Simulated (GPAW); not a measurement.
**NbInO4 (P2/c): changed settings of a GW run in GPAW**

A base run on NbInO4 (P2/c), then changed inputs.

Main program and level: GPAW 26.7.0; LDA and many-body steps on it, plane waves.

Report form: the programs' logs are mostly left out.

### 1. The starting structure

Symmetry: P2/c, No. 13, monoclinic system. Conventional cell: a = 4.835 Å, b = 5.771 Å, c = 5.144 Å, α = 90.00°, β = 91.13°, γ = 90.00°. Nearest to Nb lie 6 O at 1.88 to 2.15 Å. Nearest to In lie 6 O at 2.10 to 2.23 Å. Nearest to O lie 1 Nb at 1.88 Å and 2 In at 2.15 to 2.23 Å. Nearest to O lie 2 Nb at 1.98 to 2.15 Å and 1 In at 2.10 Å. Farther neighbours and most contacts between anions are not listed.

Structure file:

```cif
data_structure
_symmetry_space_group_name_H-M 'P2/c'
_symmetry_Int_Tables_number 13
_cell_length_a 4.8355
_cell_length_b 5.7709
_cell_length_c 5.1440
_cell_angle_alpha 90.000
_cell_angle_beta 91.130
_cell_angle_gamma 90.000
_cell_volume 143.52
loop_
_atom_site_label
_atom_site_type_symbol
_atom_site_symmetry_multiplicity
_atom_site_Wyckoff_symbol
_atom_site_fract_x
_atom_site_fract_y
_atom_site_fract_z
_atom_site_occupancy
Nb1 Nb 2 e 0.00000 0.17790 0.25000 1
In1 In 2 f 0.50000 0.68250 0.25000 1
O1 O 4 g 0.26000 0.61800 0.90100 1
O2 O 4 g 0.21700 0.89800 0.43800 1
```

The cell and positions come from the Crystallography Open Database and are kept as given unless a step says otherwise.

### 2. Base

This step: GPAW 26.7.0; G0W0 on LDA, plane waves, PAW.

Now the one-shot GW correction: screening in the RPA, then the self-energy of the levels asked for.

run.py

```python
import json
import numpy as np
from gpaw.mpi import world
from gpaw.response.g0w0 import G0W0

gw = G0W0('full.gpw',
    filename='gw',
    kpts=[0, 3, 6, 9],
    bands=(48, 52),
    ecut=50,
    nbands=115,
    integrate_gamma='WS',
    ppa=True)
gw.calculate()
res = {mode: {k: v for k, v in r.items() if k != 'sigma_eskwn'}
       for mode, r in gw.all_results.items()}

if world.rank == 0:
    with open('result.json', 'w') as f:
        json.dump(res, f, default=lambda x: x.tolist())
```

On the command line:

```
mpirun -n 4 gpaw python run.py
```

Elapsed: 4.3 min, on 4 MPI ranks of Arm Neoverse V1, shared host; peak memory 2.6 GiB; 17 min of CPU time.

This step gave:

```
G0W0 gap on the mesh                         : 5.307 eV
least direct G0W0 gap on the computed points : 5.506 eV
Z at the valence top                         : 0.7732
Z at the conduction bottom                   : 0.8203
starting gap on the mesh                     : 3.239 eV
k of the valence top                         : 0.25, 0, -0.25
k of the conduction bottom                   : 0.25, 0, 0.5
```

The gap on the mesh goes from 3.24 eV to 5.31 eV, a correction of +2.07 eV.

### 3. Fewer bands

Edit run.py of step 2 so:

```diff
@@ -10,3 +10,3 @@
     ecut=50,
-    nbands=115,
+    nbands=70,
     integrate_gamma='WS',
```

On the command line:

```
mpirun -n 4 gpaw python run.py
```

Wall time 1.8 min (4 MPI ranks); peak memory 2.6 GiB; 7.2 min of CPU time.

This step gave:

```yaml
g0w0_gap_on_the_mesh: 5.739 eV
least_direct_g0w0_gap_on_the_computed_points: 5.923 eV
z_at_the_valence_top: 0.7464
z_at_the_conduction_bottom: 0.8040
starting_gap_on_the_mesh: 3.239 eV
k_of_the_valence_top: 0.25, 0, -0.25
k_of_the_conduction_bottom: 0.25, 0, 0.5
```

### 4. Low response cutoff

Edit run.py of step 3 so:

```diff
@@ -9,4 +9,4 @@
     bands=(48, 52),
-    ecut=50,
-    nbands=70,
+    ecut=30,
+    nbands=115,
     integrate_gamma='WS',
```

On the command line:

```
mpirun -n 4 gpaw python run.py
```

It took 4.1 min on 4 MPI ranks; peak memory 2.6 GiB; 16 min of CPU time.

This step gave:

```
G0W0 gap on the mesh                         : 5.537 eV
least direct G0W0 gap on the computed points : 5.735 eV
Z at the valence top                         : 0.7865
Z at the conduction bottom                   : 0.8244
starting gap on the mesh                     : 3.239 eV
k of the valence top                         : 0.25, 0, -0.25
k of the conduction bottom                   : 0.25, 0, 0.5
```

### 5. Fit frequency of the plasmon pole

Edit run.py of step 4 so:

```diff
@@ -9,6 +9,7 @@
     bands=(48, 52),
-    ecut=30,
+    ecut=50,
     nbands=115,
     integrate_gamma='WS',
-    ppa=True)
+    ppa=True,
+    E0=5.0)
 gw.calculate()
```

On the command line:

```
mpirun -n 4 gpaw python run.py
```

Wall time 4.3 min (4 MPI ranks); peak memory 2.6 GiB.

This step gave:

* G0W0 gap on the mesh: 5.209 eV
* least direct G0W0 gap on the computed points: 5.393 eV
* starting gap on the mesh: 3.239 eV
* k of the valence top: 0.25, 0, -0.25
* k of the conduction bottom: 0.25, 0, 0.5

Against G0W0 in GPAW (4×2×4 mesh, 115 bands, screening to 50 eV, Godby-Needs plasmon pole), the gap moves by −0.097 eV.

### 6. Response cutoff of 2 eV

Edit run.py of step 5 so:

```diff
@@ -9,7 +9,6 @@
     bands=(48, 52),
-    ecut=50,
-    nbands=115,
+    ecut=2,
+    nbands=70,
     integrate_gamma='WS',
-    ppa=True,
-    E0=5.0)
+    ppa=True)
 gw.calculate()
```

On the command line:

```
mpirun -n 4 gpaw python run.py
```

Elapsed: 36 s, on 4 MPI ranks; peak memory 1.5 GiB.

The run stopped with an error after 36 s.

The program's words: ValueError: zero-size array to reduction operation maximum which has no identity

The fault put into this input: response cutoff of 2 eV.

### 7. Bands and relbands together

Edit run.py of step 6 so:

```diff
@@ -9,6 +9,7 @@
     bands=(48, 52),
-    ecut=2,
-    nbands=70,
+    ecut=50,
+    nbands=115,
     integrate_gamma='WS',
-    ppa=True)
+    ppa=True,
+    relbands=(-1, 1))
 gw.calculate()
```

On the command line:

```
mpirun -n 4 gpaw python run.py
```

It took 12 s on 4 MPI ranks; peak memory 0.66 GiB.

The run stopped with an error after 12 s.

The program's words: ValueError: Use bands or relbands!

The fault put into this input: bands and relbands together.

### 8. The runs together

Times are wall times on 4 MPI ranks of Arm Neoverse V1, shared host, good to a factor of about two.

```csv
run,mesh,bands,screening cutoff (eV),DFT gap (eV),gap on the mesh (eV),direct (eV),time
base,4×2×4,115,50,3.239,5.307,5.506,4.3 min
fewer bands,4×2×4,70,50,3.239,5.739,5.923,1.8 min
low response cutoff,4×2×4,115,30,3.239,5.537,5.735,4.1 min
fit frequency of the plasmon pole,4×2×4,115,50,3.239,5.209,5.393,4.3 min
```

### 9. Outcome

| Quantity | Value |
| --- | --- |
| base | 5.307 eV |
| fewer bands | 5.739 eV |
| low response cutoff | 5.537 eV |
| fit frequency of the plasmon pole | 5.209 eV |
| known limits | not at the basis limit; no spin-orbit coupling; coarse k mesh |

**Reading.** Fewer bands: +0.433 eV against base (keys changed: nbands). Low response cutoff: +0.231 eV against base (keys changed: ecut_chi). Fit frequency of the plasmon pole: −0.097 eV against base (keys changed: E0). Bands and cutoff are finite, so the gap is not at the basis limit. The miss can reach some tenths of an eV and take either sign; the mesh is an error of its own. These stock PAW sets were not made for GW. The 4×2×4 mesh is coarse for this cell, which bears on the long-range parts of exchange and screening. The many-body steps are scalar-relativistic: spin-orbit coupling is not in them.

[Paths, hosts, dates, memory and timing lines, banners, echoed tables and standing remarks are left out of the program output.]

[Logs are printed without paths, hosts, clocks, repeated set-up lines and the standing remarks that a program may print on its own settings, such as how far it seeks lower states.]

[Runs of the session that timed out or met a known fault of the program may be left out.]

[Hosts, paths, dates, database ids (printed as entryN), source tags and the programs' standing remarks are cut or masked in the printed files.]
